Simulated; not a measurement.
## The antisite Mg_Cd in MgCdC2O6 (R-3) at charge 0

How does the lattice of MgCdC2O6 (R-3) respond to Mg_Cd at charge 0, and which states lie at the filling edge? The model is a cell of 80 host atoms with 1 Cd taken out and 1 Mg put in.

Method: plane-wave PAW DFT, PBEsol; relaxation and single points of a defect supercell.

**1. Starting point**

The cell holds 80 atoms: 9 Mg, 7 Cd, 16 C and 48 O. Cell: a = 11.723 Å, b = 11.723 Å, c = 11.723 Å, α = 48.3°, β = 48.3°, γ = 48.3°. It derives from MgCdC2O6 (space group R-3). Nearest the centre at fractional (0.500, 0.500, 0.500): Mg72 at 0.00 Å, O40 at 2.31 Å, O59 at 2.31 Å, O26 at 2.31 Å, O47 at 2.31 Å, O15 at 2.31 Å, O68 at 2.31 Å, C44 at 3.09 Å.

The host's dielectric constants go in as inputs: (3.41, 3.41, 2.62) for the electrons alone, (8.69, 8.69, 7.25) with the ions, computed on the host (DFPT, PBEsol).

The cell's shortest repeat is 9.6 Å.

**2. Geometry, PBEsol**

Random displacements of about 0.05 Å break the site symmetry at the start, so that the relaxation can reach a distorted minimum if there is one. Forces are taken at one point at (¼, ¼, ¼).

Input file q0.relax/input.yaml:

```yaml
crystal:
  lattice:
    - [4.79420872, 2.76793773, 10.33358203]
    - [-4.79420872, 2.76793773, 10.33358203]
    - [0.0, -5.53587536, 10.33358206]
  atoms:
    - { symbol: Mg, position: [0.25, 0.25, 0.25] }
    - { symbol: Cd, position: [0.0, 0.0, 0.0] }
    - { symbol: C, position: [0.12257724, 0.12257724, 0.12257724] }
    - { symbol: C, position: [0.37742276, 0.37742276, 0.37742276] }
    - { symbol: O, position: [0.24990548, 0.48207437, 0.13630137] }
    - { symbol: O, position: [0.48207437, 0.13630137, 0.24990548] }
    - { symbol: O, position: [0.13630137, 0.24990548, 0.48207437] }
    - { symbol: O, position: [0.25009452, 0.01792563, 0.36369863] }
    - { symbol: O, position: [0.01792563, 0.36369863, 0.25009452] }
    - { symbol: O, position: [0.36369863, 0.25009452, 0.01792563] }
    - { symbol: Mg, position: [0.25, 0.25, 0.75] }
    - { symbol: Cd, position: [0.0, 0.0, 0.5] }
    - { symbol: C, position: [0.12257724, 0.12257724, 0.62257724] }
    - { symbol: C, position: [0.37742276, 0.37742276, 0.87742276] }
    - { symbol: O, position: [0.24990548, 0.48207437, 0.63630137] }
    - { symbol: O, position: [0.48207437, 0.13630137, 0.74990548] }
    - { symbol: O, position: [0.13630137, 0.24990548, 0.98207437] }
    - { symbol: O, position: [0.25009452, 0.01792563, 0.86369863] }
    - { symbol: O, position: [0.01792563, 0.36369863, 0.75009452] }
    - { symbol: O, position: [0.36369863, 0.25009452, 0.51792563] }
    - { symbol: Mg, position: [0.25, 0.75, 0.25] }
    - { symbol: Cd, position: [0.0, 0.5, 0.0] }
    - { symbol: C, position: [0.12257724, 0.62257724, 0.12257724] }
    - { symbol: C, position: [0.37742276, 0.87742276, 0.37742276] }
    - { symbol: O, position: [0.24990548, 0.98207437, 0.13630137] }
    - { symbol: O, position: [0.48207437, 0.63630137, 0.24990548] }
    - { symbol: O, position: [0.13630137, 0.74990548, 0.48207437] }
    - { symbol: O, position: [0.25009452, 0.51792563, 0.36369863] }
    - { symbol: O, position: [0.01792563, 0.86369863, 0.25009452] }
    - { symbol: O, position: [0.36369863, 0.75009452, 0.01792563] }
    - { symbol: Mg, position: [0.25, 0.75, 0.75] }
    - { symbol: Cd, position: [0.0, 0.5, 0.5] }
    - { symbol: C, position: [0.12257724, 0.62257724, 0.62257724] }
    - { symbol: C, position: [0.37742276, 0.87742276, 0.87742276] }
    - { symbol: O, position: [0.24990548, 0.98207437, 0.63630137] }
    - { symbol: O, position: [0.48207437, 0.63630137, 0.74990548] }
    - { symbol: O, position: [0.13630137, 0.74990548, 0.98207437] }
    - { symbol: O, position: [0.25009452, 0.51792563, 0.86369863] }
    - { symbol: O, position: [0.01792563, 0.86369863, 0.75009452] }
    - { symbol: O, position: [0.36369863, 0.75009452, 0.51792563] }
    - { symbol: Mg, position: [0.75, 0.25, 0.25] }
    - { symbol: Cd, position: [0.5, 0.0, 0.0] }
    - { symbol: C, position: [0.62257724, 0.12257724, 0.12257724] }
    - { symbol: C, position: [0.87742276, 0.37742276, 0.37742276] }
    - { symbol: O, position: [0.74990548, 0.48207437, 0.13630137] }
    - { symbol: O, position: [0.98207437, 0.13630137, 0.24990548] }
    - { symbol: O, position: [0.63630137, 0.24990548, 0.48207437] }
    - { symbol: O, position: [0.75009452, 0.01792563, 0.36369863] }
    - { symbol: O, position: [0.51792563, 0.36369863, 0.25009452] }
    - { symbol: O, position: [0.86369863, 0.25009452, 0.01792563] }
    - { symbol: Mg, position: [0.75, 0.25, 0.75] }
    - { symbol: Cd, position: [0.5, 0.0, 0.5] }
    - { symbol: C, position: [0.62257724, 0.12257724, 0.62257724] }
    - { symbol: C, position: [0.87742276, 0.37742276, 0.87742276] }
    - { symbol: O, position: [0.74990548, 0.48207437, 0.63630137] }
    - { symbol: O, position: [0.98207437, 0.13630137, 0.74990548] }
    - { symbol: O, position: [0.63630137, 0.24990548, 0.98207437] }
    - { symbol: O, position: [0.75009452, 0.01792563, 0.86369863] }
    - { symbol: O, position: [0.51792563, 0.36369863, 0.75009452] }
    - { symbol: O, position: [0.86369863, 0.25009452, 0.51792563] }
    - { symbol: Mg, position: [0.75, 0.75, 0.25] }
    - { symbol: Cd, position: [0.5, 0.5, 0.0] }
    - { symbol: C, position: [0.62257724, 0.62257724, 0.12257724] }
    - { symbol: C, position: [0.87742276, 0.87742276, 0.37742276] }
    - { symbol: O, position: [0.74990548, 0.98207437, 0.13630137] }
    - { symbol: O, position: [0.98207437, 0.63630137, 0.24990548] }
    - { symbol: O, position: [0.63630137, 0.74990548, 0.48207437] }
    - { symbol: O, position: [0.75009452, 0.51792563, 0.36369863] }
    - { symbol: O, position: [0.51792563, 0.86369863, 0.25009452] }
    - { symbol: O, position: [0.86369863, 0.75009452, 0.01792563] }
    - { symbol: Mg, position: [0.75, 0.75, 0.75] }
    - { symbol: Mg, position: [0.5, 0.5, 0.5] }
    - { symbol: C, position: [0.62257724, 0.62257724, 0.62257724] }
    - { symbol: C, position: [0.87742276, 0.87742276, 0.87742276] }
    - { symbol: O, position: [0.74990548, 0.98207437, 0.63630137] }
    - { symbol: O, position: [0.98207437, 0.63630137, 0.74990548] }
    - { symbol: O, position: [0.63630137, 0.74990548, 0.98207437] }
    - { symbol: O, position: [0.75009452, 0.51792563, 0.86369863] }
    - { symbol: O, position: [0.51792563, 0.86369863, 0.75009452] }
    - { symbol: O, position: [0.86369863, 0.75009452, 0.51792563] }
  host:
    repeats: [2, 2, 2]
    atoms:
      - { symbol: Mg, position: [0.5, 0.5, 0.5] }
      - { symbol: Cd, position: [0.0, 0.0, 0.0] }
      # ... 8 more atoms of the perfect host
basis:
  ecutwfc: 420
  xc_grid: 2
hamiltonian:
  xc: pbesol
kpoints:
  mp_grid: { grid: [1, 1, 1], shift: [0.25, 0.25, 0.25] }
scf:
  occupations: { method: fixed }
  max_iter: 60
output:
  forces: true
  charged_corrections:
    epsilon: [3.41, 3.41, 2.62]
    static_epsilon: [8.69, 8.69, 7.25]
    defect_position: [0.5, 0.5, 0.5]
relax:
  f_tol: 0.02
  max_steps: 80
  random_displacement: { amplitude: 0.05, seed: 527 }
checkpoint:
  write: "../q0.relax.run"
  compress: false
  write_wavefunctions: true
  write_every: 100000
```

Run with:

```sh
dft run input.yaml --threads 4 --pin off --max-ram 7536MiB --backend cpu --events-out ev --progress --plain --runs-dir out
```

Numbers of over 12 decimals in the logs are rounded to 6 here.

Output:

```text
[... repeated set-up lines and file paths are left out, and long positions are rounded to six places ...]
Engine: dft, x86_64-unknown-linux-gnu
Pseudopotentials: kind: paw
Pseudopotential: Mg, paw, valence charge 10, recommended cutoff 420 eV (normal), Mg.paw
Pseudopotential: Cd, paw, valence charge 20, recommended cutoff 420 eV (normal), Cd.paw
Pseudopotential: C, paw, valence charge 4, recommended cutoff 420 eV (normal), C.paw
Pseudopotential: O, paw, valence charge 6, recommended cutoff 420 eV (normal), O.paw
Functional definition: PBEsol
  exchange = pbesol_x
  correlation = pbesol_c
Crystal: 80 atoms, lattice volume = 822.764 Å³
Basis set: ecut = 420 eV, 15995 PW (Γ), exchange–correlation on 160×160×160 points (8 copies of the dense FFT grid, shifted against one another)
Bands: 371, of which v1, the nominal top of the filled ones, is band 291 counted from 1 (290 counted from 0)
Symmetry: 1 space group operations
k-points: 1
Non-local potential: Mg, projectors of the file, l = 0: 3, l = 1: 2, l = 2: 1
Non-local potential: Cd, projectors of the file, l = 0: 3, l = 1: 2, l = 2: 2, l = 3: 1
Non-local potential: C, projectors of the file, l = 0: 2, l = 1: 2, l = 2: 1
Non-local potential: O, projectors of the file, l = 0: 2, l = 1: 2, l = 2: 1
PAW form: soft (Blöchl's): semilocal exchange-correlation on the pseudo side does not see the compensation charge
PAW frozen core: Mg, regenerated for the run's functional, and the local potential with it (the file was generated under x = pbe(κ = 0.804, μ = 0.219515), c = pbe(β = 0.066725))
PAW frozen core: Cd, regenerated for the run's functional, and the local potential with it (the file was generated under x = pbe(κ = 0.804, μ = 0.219515), c = pbe(β = 0.066725))
PAW frozen core: C, regenerated for the run's functional, and the local potential with it (the file was generated under x = pbe(κ = 0.804, μ = 0.219515), c = pbe(β = 0.066725))
PAW frozen core: O, regenerated for the run's functional, and the local potential with it (the file was generated under x = pbe(κ = 0.804, μ = 0.219515), c = pbe(β = 0.066725))
PAW one-centre angular grid: Mg, 110 points (default); XC on 64 Gauss nodes
PAW one-centre angular grid: Cd, 590 points (default); XC on 64 Gauss nodes
PAW one-centre angular grid: C, 110 points (default); XC on 64 Gauss nodes
PAW one-centre angular grid: O, 110 points (default); XC on 64 Gauss nodes
Initial density: superposition of atomic densities (neutral atoms: chi_scale 0, normalization atom), corrected by the library's trained network
Initial wavefunctions: pseudopotential atomic-orbital guess
Functional: x = pbesol(κ = 0.804, μ = 0.123457), c = pbesol(β = 0.046)
SCF iter   1: F=—  HF=-105382.959954 eV  |F-HF|=—  |Δ(HF+E_count)|=         —  Δρ=1.19e-2  dr2=8.44e-1  ethr=1.77e-3  ⟨swp⟩=5.0  Hψ=1134  notcnv=0  defer=78
preconditioner: auto → Resta (q_TF=auto, 2.575 Å⁻¹)  ε∞=3.8  [insulator: Δε(μ)=3.387 eV  Ē_g=16.473 eV  n_scr=230 (ndim 8)  ℏωp=27.6 eV  f_vac=0.029  ε∞_Penn≈3.8]
SCF iter   2: F=—  HF=-105382.712594 eV  |F-HF|=—  |Δ(HF+E_count)|=   2.47e-1  Δρ=2.37e-3  dr2=4.43e-2  ethr=1.45e-4  ⟨swp⟩=2.0  Hψ=588  notcnv=0  defer=78
SCF iter   3: F=—  HF=-105382.707817 eV  |F-HF|=—  |Δ(HF+E_count)|=   4.78e-3  Δρ=9.91e-4  dr2=7.77e-3  ethr=7.62e-6  ⟨swp⟩=2.0  Hψ=524  notcnv=0  defer=78
SCF iter   4: F=—  HF=-105382.709025 eV  |F-HF|=—  |Δ(HF+E_count)|=   1.21e-3  Δρ=3.40e-4  dr2=6.74e-4  ethr=1.33e-6  ⟨swp⟩=2.0  Hψ=478  notcnv=0  defer=78
SCF iter   5: F=—  HF=-105382.709267 eV  |F-HF|=—  |Δ(HF+E_count)|=   2.43e-4  Δρ=1.94e-4  dr2=2.62e-4  ethr=1.16e-7  ⟨swp⟩=2.0  Hψ=598  notcnv=0  defer=78
SCF iter   6: F=-105382.709263 eV  HF=-105382.709256 eV  |F-HF|=6.78e-6  |Δ(HF+E_count)|=   1.10e-5  Δρ=3.74e-5  dr2=9.79e-6  ethr=1.72e-9  ⟨swp⟩=3.0  Hψ=1407  notcnv=0
SCF 1 converged in 6 iterations: F = -105382.709263 eV  dr2 = 9.79e-6
  greatest PAW one-centre occupation: 1.000 electrons in one spin orbital (limit 2), on the Cd atom at site 31 (counted from 0), in its partial waves of l = 1
relax step   1: F+E_penalty+E_count = -105382.70926307 eV  Δ(F+E_penalty+E_count) = +0.000e0 eV  max|allowed force component| = 5.199e0 eV/Å  Δτ_max = 0.0000 Å  (6 SCF iters, dr2 threshold 1.00e-5 eV, accepted)
[... the SCF cycles and remarks between the steps are left out from here to the last step ...]
relax step   2: F+E_penalty+E_count = -105384.15844998 eV  Δ(F+E_penalty+E_count) = -1.449e0 eV  max|allowed force component| = 2.653e0 eV/Å  Δτ_max = 0.1868 Å  (7 SCF iters, dr2 threshold 1.00e-4 eV, accepted)
relax step   3: F+E_penalty+E_count = -105385.81870963 eV  Δ(F+E_penalty+E_count) = -1.660e0 eV  max|allowed force component| = 1.412e-1 eV/Å  Δτ_max = 0.1356 Å  (7 SCF iters, dr2 threshold 1.00e-4 eV, accepted)
relax step   4: F+E_penalty+E_count = -105385.84280176 eV  Δ(F+E_penalty+E_count) = -2.409e-2 eV  max|allowed force component| = 1.575e-2 eV/Å  Δτ_max = 0.0363 Å  (7 SCF iters, dr2 threshold 1.25e-6 eV, accepted)
iter 1 solved again at ethr=1.04e-10 eV; its pass at ethr=3.10e-3 eV (dr2=6.04e-7 eV) is discarded
SCF iter   1: F=—  HF=-105385.842889 eV  |F-HF|=—  |Δ(HF+E_count)|=         —  Δρ=9.56e-6  dr2=6.04e-7  ethr=1.04e-10  ⟨swp⟩=1.0  Hψ=889  notcnv=0  defer=71
SCF iter   2: F=-105385.842802 eV  HF=-105385.842802 eV  |F-HF|=2.05e-8  |Δ(HF+E_count)|=   8.67e-5  Δρ=2.83e-6  dr2=7.72e-8  ethr=1.72e-11  ⟨swp⟩=3.0  Hψ=1408  notcnv=0
SCF 5 converged in 2 iterations: F = -105385.842802 eV  dr2 = 7.72e-8
relax step   5: F+E_penalty+E_count = -105385.84280206 eV  Δ(F+E_penalty+E_count) = -3.083e-7 eV  max|allowed force component| = 1.580e-2 eV/Å  Δτ_max = 0.0000 Å  (2 SCF iters, accepted)
NSCF: frozen V_eff on 1 k-points
the band table was solved once a step of the walk had ended and its energy, with any forces and stress, was formed, with the checks that follow a solve (1585 applications of the Hamiltonian). They found nothing against the state; [...]
SCF converged after 2 iterations
Free energy (F): -105385.842802 eV
Harris-Foulkes:  -105385.842802 eV  (|F-HF|=2.05e-8)
Internal energy: -105385.842802 eV  (E = F + TS)
E sigma→0 (E₀):  -105385.842802 eV
Fermi energy:    6.232282 eV
--- Per-component energies (eV) ---
  E_band       = -7221.359834
  E_kinetic    = 14093.680029
  E_local      = -56665.851199  (includes V_loc(G=0)·N_el)
  E_nonlocal   = 3902.793245
  E_hartree    = 22311.090037
  E_xc         = -5713.620436
  E_vxc        = -7274.644734  (∫ρ·V_xc dr)
  E_paw        = -39509.881033  (= ΣΔE_a)
  E_vpaw       = -5899.636421  (= ΣTr[D̂ρ^β])
  E_aug_tail   = 0.119980  (compensation charges beyond the density's cutoff)
  E_ewald      = -43809.128330
  E_core_change = 4.954906  (= ΣΔE_core)
  E_smearing   = -0.000000  (= −TS)
  E_closure    = -0.000000  (closes the sum)
  Σ components = -105385.842802   (vs F -105385.842802, Δ=0.00e0)
--- Forces (eV/Å), atoms counted from 1 ---
  atom   1  Mg    -0.00128321    -0.00153754    -0.00361694
  atom   2  Cd     0.00061348     0.00153853    -0.00256659
  [... 12 atoms left out ...]
  atom  15  O     -0.00083381    -0.00416989    -0.00391940
  [... 10 atoms left out ...]
  atom  26  O     -0.00261521     0.00150680    -0.00749890
  [... 6 atoms left out ...]
  atom  33  C      0.01228918     0.00403960     0.00450827
  [... 6 atoms left out ...]
  atom  40  O     -0.00160114    -0.00261117     0.00750310
  [... 3 atoms left out ...]
  atom  44  C     -0.01299660    -0.00276742    -0.00299660
  [... 2 atoms left out ...]
  atom  47  O      0.00111360    -0.00235425    -0.00783039
  [... 5 atoms left out ...]
  atom  53  C     -0.01192029     0.01018958     0.00434017
  [... 5 atoms left out ...]
  atom  59  O      0.00257737    -0.00145992     0.00519247
  [... 8 atoms left out ...]
  atom  68  O      0.00109704     0.00154974     0.00192989
  [... 3 atoms left out ...]
  atom  72  Mg    -0.00088714    -0.00263659     0.00036868
  [... 8 atoms left out ...]
  max |Σ_I F_I| component: 2.71e-5 eV/Å
--- Band table (eV) ---
  k-point 0: bands = ["-93.6405", "-93.6400", "-93.6392", "-93.6071", [... 363 left out ...] "18.5009", "18.5022", "18.5890", "18.5895"]
--- Relaxed structure (5 steps of the walk, 5 accepted, 0 SCFs on fresh bases) ---
  F+E_penalty+E_count = -105385.84280206 eV   max|allowed force component| = 1.580e-2 eV/Å
  atoms:
    - { symbol: Mg, position: [0.249017, 0.249018, 0.249522] }
    - { symbol: Cd, position: [-0.000344, -0.000295, 0.000292] }
    [... 12 atoms left out ...]
    - { symbol: O, position: [0.261203, 0.486737, 0.629667] }
    [... 10 atoms left out ...]
    - { symbol: O, position: [0.486708, 0.629364, 0.261652] }
    [... 6 atoms left out ...]
    - { symbol: C, position: [0.128457, 0.622732, 0.619675] }
    [... 6 atoms left out ...]
    - { symbol: O, position: [0.369985, 0.738261, 0.513155] }
    [... 3 atoms left out ...]
    - { symbol: C, position: [0.870932, 0.376688, 0.380768] }
    [... 2 atoms left out ...]
    - { symbol: O, position: [0.629588, 0.261142, 0.487077] }
    [... 5 atoms left out ...]
    - { symbol: C, position: [0.619417, 0.128438, 0.623098] }
    [... 5 atoms left out ...]
    - { symbol: O, position: [0.512718, 0.370014, 0.738762] }
    [... 8 atoms left out ...]
    - { symbol: O, position: [0.738242, 0.512736, 0.370678] }
    [... 3 atoms left out ...]
    - { symbol: Mg, position: [0.499789, 0.499716, 0.500115] }
    [... 8 atoms left out ...]
```

It took 54 s on 4 threads of Intel Xeon 6975P-C (Granite Rapids), shared host; peak memory 2.2 GiB; 3.2 min of CPU time.

Step by step:

```csv
step,energy less that of the first step (eV),largest force component (eV/Å)
1,0.0000,5.1990
2,-1.4492,2.6531
3,-3.1094,0.1412
4,-3.1335,0.0157
5,-3.1335,0.0158
```

The atoms that moved most (Å, from the sites as typed, ahead of the random displacement, the mean shift of all atoms taken out):

```csv
atom,dx,dy,dz,length
O40,0.087,0.014,-0.103,0.135
O15,0.032,0.084,0.100,0.135
O59,-0.055,0.069,-0.102,0.135
O26,0.055,-0.068,0.102,0.134
O47,-0.086,-0.012,0.102,0.134
O68,-0.032,-0.083,-0.100,0.134
C14,-0.017,0.041,-0.037,0.058
C24,0.044,-0.006,-0.037,0.058
```

The largest force component ends at 0.0158 eV/Å, within the tolerance of 0.02 eV/Å. The energy fell by 3.13 eV, counted from the randomly displaced start.

Neighbours of Mg72 at the end:

```csv
atom,distance (Å)
O26,2.180
O68,2.180
O40,2.180
O47,2.181
O59,2.181
O15,2.181
C44,3.033
C63,3.033
C24,3.033
C53,3.034
C14,3.034
C33,3.034
```

(Part 1 of 2 ends here.)

[Logs are printed without paths, hosts, clocks, repeated set-up lines and the standing remarks that a program may print on its own settings, such as how far it seeks lower states.]

[Hosts, paths, dates, database ids (printed as entryN), source tags and the programs' standing remarks are cut or masked in the printed files.]

[A defect's name tells the site on which it was built; relaxed atoms can leave that site.]

[For some hosts the program warned that the k-mesh of the response run may be too coarse for force constants and the static dielectric constant; such warnings are not shown here.]
